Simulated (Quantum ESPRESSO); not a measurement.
**KCl (Fm-3m): a volume series of phonon spectra**

Aim: how the vibrations of KCl shift with volume, and the expansion that follows.

Experimental results on record:
- volume expansion coefficient 111.3 1e-6/K and heat capacity C_P per formula unit 51.7 J/mol/K near room temperature (given in “High-Throughput Prediction of Finite-Temperature Properties using the Quasi-Harmonic Approximation”, 2016, arXiv:1603.06924)
- volume expansion coefficient 114.9 1e-6/K near room temperature (given in “Descriptors for thermal expansion in solids”, 2017, arXiv:1701.03966)

Method: DFT LDA, scalar-relativistic, plane waves, GBRV ultrasoft pseudopotentials, in Quantum ESPRESSO 7.5.

## 1. Starting point

Symmetry: Fm-3m, No. 225, cubic system. Conventional cell: a = 6.293 Å, b = 6.293 Å, c = 6.293 Å, α = 90.00°, β = 90.00°, γ = 90.00°. Nearest to K lie 6 Cl at 3.15 Å. Nearest to Cl lie 6 K at 3.15 Å. Farther neighbours and most contacts between anions are not listed.

As a file:

```cif
data_structure
_symmetry_space_group_name_H-M 'P 1'
_symmetry_Int_Tables_number 1
_cell_length_a 4.4498
_cell_length_b 4.4498
_cell_length_c 4.4498
_cell_angle_alpha 60.000
_cell_angle_beta 60.000
_cell_angle_gamma 60.000
_cell_volume 62.30
loop_
_atom_site_label
_atom_site_type_symbol
_atom_site_fract_x
_atom_site_fract_y
_atom_site_fract_z
_atom_site_occupancy
K1 K 0.00000 0.00000 0.00000 1
Cl2 Cl 0.50000 0.50000 0.50000 1
```

## 2. A first coarse run

Before spending time, one coarse run tells the gap and the pressure of the starting cell.

probe.in

```
&CONTROL
  calculation = 'scf'
  prefix      = 'x'
  outdir      = './tmp'
  pseudo_dir  = './pseudo'
  tprnfor     = .true.
  tstress     = .true.
  verbosity   = 'high'
/
&SYSTEM
  ibrav       = 0
  nat         = 2
  ntyp        = 2
  ecutwfc     = 40.0
  ecutrho     = 240.0
  occupations = 'smearing'
  smearing    = 'gaussian'
  degauss     = 0.01
/
&ELECTRONS
  conv_thr         = 1.0d-07
  mixing_beta      = 0.7
  electron_maxstep = 100
/
ATOMIC_SPECIES
 K      39.0983  K.upf
 Cl     35.4500  Cl.upf
CELL_PARAMETERS angstrom
     0.000000000    3.146470000    3.146470000
     3.146470000    0.000000000    3.146470000
     3.146470000    3.146470000    0.000000000
ATOMIC_POSITIONS crystal
 K      0.000000000   0.000000000   0.000000000
 Cl     0.500000000   0.500000000   0.500000000
K_POINTS automatic
 6 6 6 0 0 0
```

Run with:

```
OMP_NUM_THREADS=1 mpirun -n 4 pw.x -nk 4 -in probe.in > probe.out
```

Log:

```text
Program PWSCF v.7.5

     This program is part of the open-source Quantum ESPRESSO suite
     for quantum simulation of materials; please cite
         "P. Giannozzi et al., J. Phys.:Condens. Matter 21 395502 (2009);
         "P. Giannozzi et al., J. Phys.:Condens. Matter 29 465901 (2017);
         "P. Giannozzi et al., J. Chem. Phys. 152 154105 (2020);
     in publications or presentations arising from this work. More details at

     Message from routine setup:
     using ibrav=0 with symmetry is DISCOURAGED, use correct ibrav instead

     G-vector sticks info
     --------------------
     sticks:   dense  smooth     PW     G-vecs:    dense   smooth      PW
     Sum        1159     769    241                26469    14331    2421

     Using Slab Decomposition

     bravais-lattice index     =            0
     lattice parameter (alat)  =       8.4089  a.u.
     unit-cell volume          =     420.4336 (a.u.)^3
     number of atoms/cell      =            2
     number of atomic types    =            2
     number of electrons       =        16.00
     number of Kohn-Sham states=           12
     kinetic-energy cutoff     =      40.0000  Ry
     charge density cutoff     =     240.0000  Ry
     scf convergence threshold =      1.0E-07
     mixing beta               =       0.7000
     number of iterations used =            8  plain     mixing
     Exchange-correlation=  SLA  PZ   NOGX NOGC
                           (   1   1   0   0   0   0   0)

     celldm(1)=   8.408867  celldm(2)=   0.000000  celldm(3)=   0.000000
     celldm(4)=   0.000000  celldm(5)=   0.000000  celldm(6)=   0.000000

     crystal axes: (cart. coord. in units of alat)
               a(1) = (   0.000000   0.707107   0.707107 )
               a(2) = (   0.707107   0.000000   0.707107 )
               a(3) = (   0.707107   0.707107   0.000000 )

     reciprocal axes: (cart. coord. in units 2 pi/alat)
               b(1) = ( -0.707107  0.707107  0.707107 )
               b(2) = (  0.707107 -0.707107  0.707107 )
               b(3) = (  0.707107  0.707107 -0.707107 )

     PseudoPot. # 1 for K  read from file:
     ./pseudo/K.upf
     Pseudo is Ultrasoft + core correction, Zval =  9.0
     Using radial grid of  841 points,  6 beta functions with:
                l(1) =   0
                l(2) =   0
                l(3) =   1
                l(4) =   1
                l(5) =   2
                l(6) =   2
     Q(r) pseudized with  6 coefficients,  rinner =    1.500   1.500   1.500
                                                       1.500   1.500

     PseudoPot. # 2 for Cl read from file:
     ./pseudo/Cl.upf
     Pseudo is Ultrasoft + core correction, Zval =  7.0
     Using radial grid of  909 points,  6 beta functions with:
                l(1) =   0
                l(2) =   0
                l(3) =   1
                l(4) =   1
                l(5) =   2
                l(6) =   2
     Q(r) pseudized with  8 coefficients,  rinner =    1.300   1.300   1.300
                                                       1.300   1.300

     atomic species   valence    mass     pseudopotential
     K                 9.00    39.09830     K ( 1.00)
     Cl                7.00    35.45000     Cl( 1.00)

     48 Sym. Ops., with inversion, found

                                    s                        frac. trans.

      isym =  1     identity

 cryst.   s( 1) = (     1          0          0      )
                  (     0          1          0      )
                  (     0          0          1      )

 cart.    s( 1) = (  1.0000000 -0.0000000  0.0000000 )
                  ( -0.0000000  1.0000000  0.0000000 )
                  ( -0.0000000  0.0000000  1.0000000 )

      isym =  2     180 deg rotation - cart. axis [0,0,1]

 cryst.   s( 2) = (     0          1         -1      )
                  (     1          0         -1      )
                  (     0          0         -1      )

 cart.    s( 2) = ( -1.0000000  0.0000000  0.0000000 )
                  (  0.0000000 -1.0000000  0.0000000 )
                  (  0.0000000 -0.0000000  1.0000000 )

      isym =  3     180 deg rotation - cart. axis [0,1,0]

 cryst.   s( 3) = (     0         -1          1      )
                  (     0         -1          0      )
                  (     1         -1          0      )

 cart.    s( 3) = ( -1.0000000 -0.0000000 -0.0000000 )
                  (  0.0000000  1.0000000 -0.0000000 )
                  (  0.0000000  0.0000000 -1.0000000 )

      isym =  4     180 deg rotation - cart. axis [1,0,0]

 cryst.   s( 4) = (    -1          0          0      )
                  (    -1          0          1      )
                  (    -1          1          0      )

 cart.    s( 4) = (  1.0000000  0.0000000 -0.0000000 )
                  ( -0.0000000 -1.0000000 -0.0000000 )
                  ( -0.0000000 -0.0000000 -1.0000000 )

      isym =  5     180 deg rotation - cart. axis [1,1,0]

 cryst.   s( 5) = (    -1          0          1      )
[...]
cart.    s( 5) = ( -0.0000000  1.0000000 -0.0000000 )
[...]
isym =  6     180 deg rotation - cart. axis [1,-1,0]

 cryst.   s( 6) = (     0         -1          0      )
[...]
cart.    s( 6) = (  0.0000000 -1.0000000 -0.0000000 )
[...]
isym =  7      90 deg rotation - cart. axis [0,0,-1]

 cryst.   s( 7) = (     0          1          0      )
[...]
cart.    s( 7) = (  0.0000000  1.0000000  0.0000000 )
[...]
isym =  8      90 deg rotation - cart. axis [0,0,1]

 cryst.   s( 8) = (     1          0         -1      )
[...]
cart.    s( 8) = ( -0.0000000 -1.0000000  0.0000000 )
[...]
isym =  9     180 deg rotation - cart. axis [1,0,1]

 cryst.   s( 9) = (    -1          1          0      )
[...]
cart.    s( 9) = (  0.0000000  0.0000000  1.0000000 )
[...]
isym = 10     180 deg rotation - cart. axis [-1,0,1]

 cryst.   s(10) = (     0          0         -1      )
[...]
cart.    s(10) = ( -0.0000000  0.0000000 -1.0000000 )
[...]
isym = 11      90 deg rotation - cart. axis [0,1,0]

 cryst.   s(11) = (     0          0          1      )
[...]
cart.    s(11) = ( -0.0000000 -0.0000000  1.0000000 )
[...]
isym = 12      90 deg rotation - cart. axis [0,-1,0]

 cryst.   s(12) = (     1         -1          0      )
[...]
1.0000   1.0000   1.0000   1.0000   1.0000   1.0000   1.0000   1.0000
     0.0000   0.0000   0.0000   0.0000

          k = 0.2357 0.0000-0.0000 (  1800 PWs)   bands (ev):

   -26.2459 -11.4646  -9.9144  -9.9144  -9.8246   0.1843   0.5554   0.5554
     6.1654   8.0237   9.4182   9.4193

     occupation numbers
     1.0000   1.0000   1.0000   1.0000   1.0000   1.0000   1.0000   1.0000
     0.0000   0.0000   0.0000   0.0000

          k = 0.3536 0.1179-0.1179 (  1804 PWs)   bands (ev):

   -26.2410 -11.5031  -9.9246  -9.9226  -9.7812  -0.1288   0.3874   0.4387
     7.1654   7.8547  10.1478  10.3054

     occupation numbers
     1.0000   1.0000   1.0000   1.0000   1.0000   1.0000   1.0000   1.0000
     0.0000   0.0000   0.0000   0.0000

          k =-0.2357-0.4714 0.4714 (  1787 PWs)   bands (ev):

   -26.2371 -11.5434  -9.9390  -9.9223  -9.7287  -0.3353   0.2306   0.3112
     7.8887   8.6104  10.6214  10.8662

     occupation numbers
     1.0000   1.0000   1.0000   1.0000   1.0000   1.0000   1.0000   1.0000
     0.0000   0.0000   0.0000   0.0000

          k =-0.1179-0.3536 0.3536 (  1800 PWs)   bands (ev):

   -26.2381 -11.5478  -9.9499  -9.9104  -9.7150  -0.3125   0.2838   0.2947
     7.8312   8.5597  10.2899  10.4229

     occupation numbers
     1.0000   1.0000   1.0000   1.0000   1.0000   1.0000   1.0000   1.0000
     0.0000   0.0000   0.0000   0.0000

          k = 0.0000-0.2357 0.2357 (  1817 PWs)   bands (ev):

[...]
occupation numbers
[...]
k = 0.4714 0.0000-0.0000 (  1768 PWs)   bands (ev):

[...]
occupation numbers
[...]
k =-0.1179-0.5893 0.5893 (  1785 PWs)   bands (ev):

[...]
occupation numbers
[...]
k =-0.0000-0.4714 0.4714 (  1790 PWs)   bands (ev):

[...]
occupation numbers
[...]
k =-0.7071 0.0000 0.0000 (  1772 PWs)   bands (ev):

   -26.2346 -11.3125 -10.0554  -9.9598  -9.9598  -0.0670   0.3949   0.3949
     6.7978   8.5870  10.2723  10.6432

     occupation numbers
     1.0000   1.0000   1.0000   1.0000   1.0000   1.0000   1.0000   1.0000
     0.0000   0.0000   0.0000   0.0000

          k =-0.2357-0.4714 0.7071 (  1806 PWs)   bands (ev):

   -26.2372 -11.4796  -9.9667  -9.9385  -9.7910  -0.1781   0.2948   0.3087
     7.7983   8.0654  10.2358  11.0098

     occupation numbers
     1.0000   1.0000   1.0000   1.0000   1.0000   1.0000   1.0000   1.0000
     0.0000   0.0000   0.0000   0.0000

          k =-0.1179-0.3536 0.5893 (  1792 PWs)   bands (ev):

   -26.2353 -11.4660  -9.9836  -9.9637  -9.7839  -0.1327   0.1634   0.2535
     8.2140   8.4735  10.0124  10.3596

     occupation numbers
     1.0000   1.0000   1.0000   1.0000   1.0000   1.0000   1.0000   1.0000
     0.0000   0.0000   0.0000   0.0000

          k =-0.7071 0.2357 0.0000 (  1786 PWs)   bands (ev):

   -26.2345 -11.3881 -10.0313  -9.9837  -9.8453   0.0224   0.1791   0.2490
     7.5312   9.1938   9.3341  10.5203

     occupation numbers
     1.0000   1.0000   1.0000   1.0000   1.0000   1.0000   1.0000   1.0000
     0.0000   0.0000   0.0000   0.0000

     the Fermi energy is     2.3752 ev

!    total energy              =     -90.53861794 Ry
     estimated scf accuracy    <          2.7E-09 Ry
     smearing contrib. (-TS)   =      -0.00000000 Ry
     internal energy E=F+TS    =     -90.53861794 Ry

     The total energy is F=E-TS. E is the sum of the following terms:
     one-electron contribution =     -30.36561431 Ry
     hartree contribution      =      19.82938030 Ry
     xc contribution           =     -18.33550387 Ry
     ewald contribution        =     -61.66688006 Ry

     convergence has been achieved in   7 iterations

     negative rho (up, down):  1.430E-02 0.000E+00

     Forces acting on atoms (cartesian axes, Ry/au):

     atom    1 type  1   force =    -0.00000000   -0.00000000    0.00000000
     atom    2 type  2   force =    -0.00000000   -0.00000000    0.00000000
     The non-local contrib.  to forces
     atom    1 type  1   force =     0.00000000   -0.00000000    0.00000000
     atom    2 type  2   force =    -0.00000000   -0.00000000    0.00000000
     The ionic contribution  to forces
     atom    1 type  1   force =     0.00000000    0.00000000    0.00000000
     atom    2 type  2   force =     0.00000000   -0.00000000    0.00000000
     The local contribution  to forces
     atom    1 type  1   force =    -0.00000000    0.00000000    0.00000000
     atom    2 type  2   force =    -0.00000000   -0.00000000   -0.00000000
     The core correction contribution to forces
     atom    1 type  1   force =    -0.00000000    0.00000000    0.00000000
     atom    2 type  2   force =    -0.00000000    0.00000000   -0.00000000
     The Hubbard contrib.    to forces
     atom    1 type  1   force =     0.00000000    0.00000000    0.00000000
     atom    2 type  2   force =     0.00000000    0.00000000    0.00000000
     The SCF correction term to forces
     atom    1 type  1   force =     0.00000000   -0.00000000   -0.00000000
     atom    2 type  2   force =    -0.00000000    0.00000000    0.00000000

     Total force =     0.000000     Total SCF correction =     0.000000

     Computing stress (Cartesian axis) and pressure

     negative rho (up, down):  1.430E-02 0.000E+00
          total   stress  (Ry/bohr**3)                   (kbar)     P=      -26.33
  -0.00017898  -0.00000000  -0.00000000          -26.33       -0.00       -0.00
  -0.00000000  -0.00017898  -0.00000000           -0.00      -26.33       -0.00
  -0.00000000  -0.00000000  -0.00017898           -0.00       -0.00      -26.33

     kinetic stress (kbar)   6876.15     -0.00      0.00
                                0.00   6876.15     -0.00
                                0.00      0.00   6876.15

     local   stress (kbar)  -5075.24     -0.00      0.00
                               -0.00  -5075.24      0.00
                                0.00      0.00  -5075.24

     nonloc. stress (kbar)   4816.95     -0.00     -0.00
                               -0.00   4816.95     -0.00
                               -0.00     -0.00   4816.95

     hartree stress (kbar)   2312.69      0.00      0.00
                                0.00   2312.69      0.00
                                0.00      0.00   2312.69

     exc-cor stress (kbar)   -277.13      0.00      0.00
                                0.00   -277.13      0.00
                                0.00      0.00   -277.13

     corecor stress (kbar)  -1487.56     -0.00     -0.00
                               -0.00  -1487.56      0.00
                               -0.00      0.00  -1487.56

     ewald   stress (kbar)  -7192.19      0.00      0.00
                                0.00  -7192.19      0.00
                                0.00      0.00  -7192.19

     hubbard stress (kbar)      0.00      0.00      0.00
                                0.00      0.00      0.00
                                0.00      0.00      0.00

     DFT-D   stress (kbar)      0.00      0.00      0.00
[...]
XDM     stress (kbar)      0.00      0.00      0.00
[...]
dft-nl  stress (kbar)      0.00      0.00      0.00
                                0.00      0.00      0.00
                                0.00      0.00      0.00

     TS-vdW  stress (kbar)      0.00      0.00      0.00
                                0.00      0.00      0.00
                                0.00      0.00      0.00

     MDB     stress (kbar)      0.00      0.00      0.00
                                0.00      0.00      0.00
                                0.00      0.00      0.00

     3D-RISM stress (kbar)      0.00      0.00      0.00
                                0.00      0.00      0.00
                                0.00      0.00      0.00

     Writing all to output data dir ./tmp/x.save/ :
     XML data file, charge density, pseudopotentials, collected wavefunctions

   JOB DONE.
```

Wall time 2.5 s (4 MPI ranks of AMD EPYC 9R45, shared host).

This step gave:

```
volume per atom   : 31.15 Å³
pressure          : -2.633 GPa
gap on the k-mesh : 4.741 eV
```

The start is under -2.6 GPa at this level and looks like an insulator or semiconductor on this mesh.

(Continued in part 2 of 8.)

[Logs are printed without paths, hosts, clocks, repeated set-up lines and the standing remarks that a program may print on its own settings, such as how far it seeks lower states.]

[Hosts, paths, dates, database ids (printed as entryN), source tags and the programs' standing remarks are cut or masked in the printed files.]

[A step with changed settings may run another functional than the one named; its input shows which.]

[Of the runs on displaced cells, only some may be shown.]
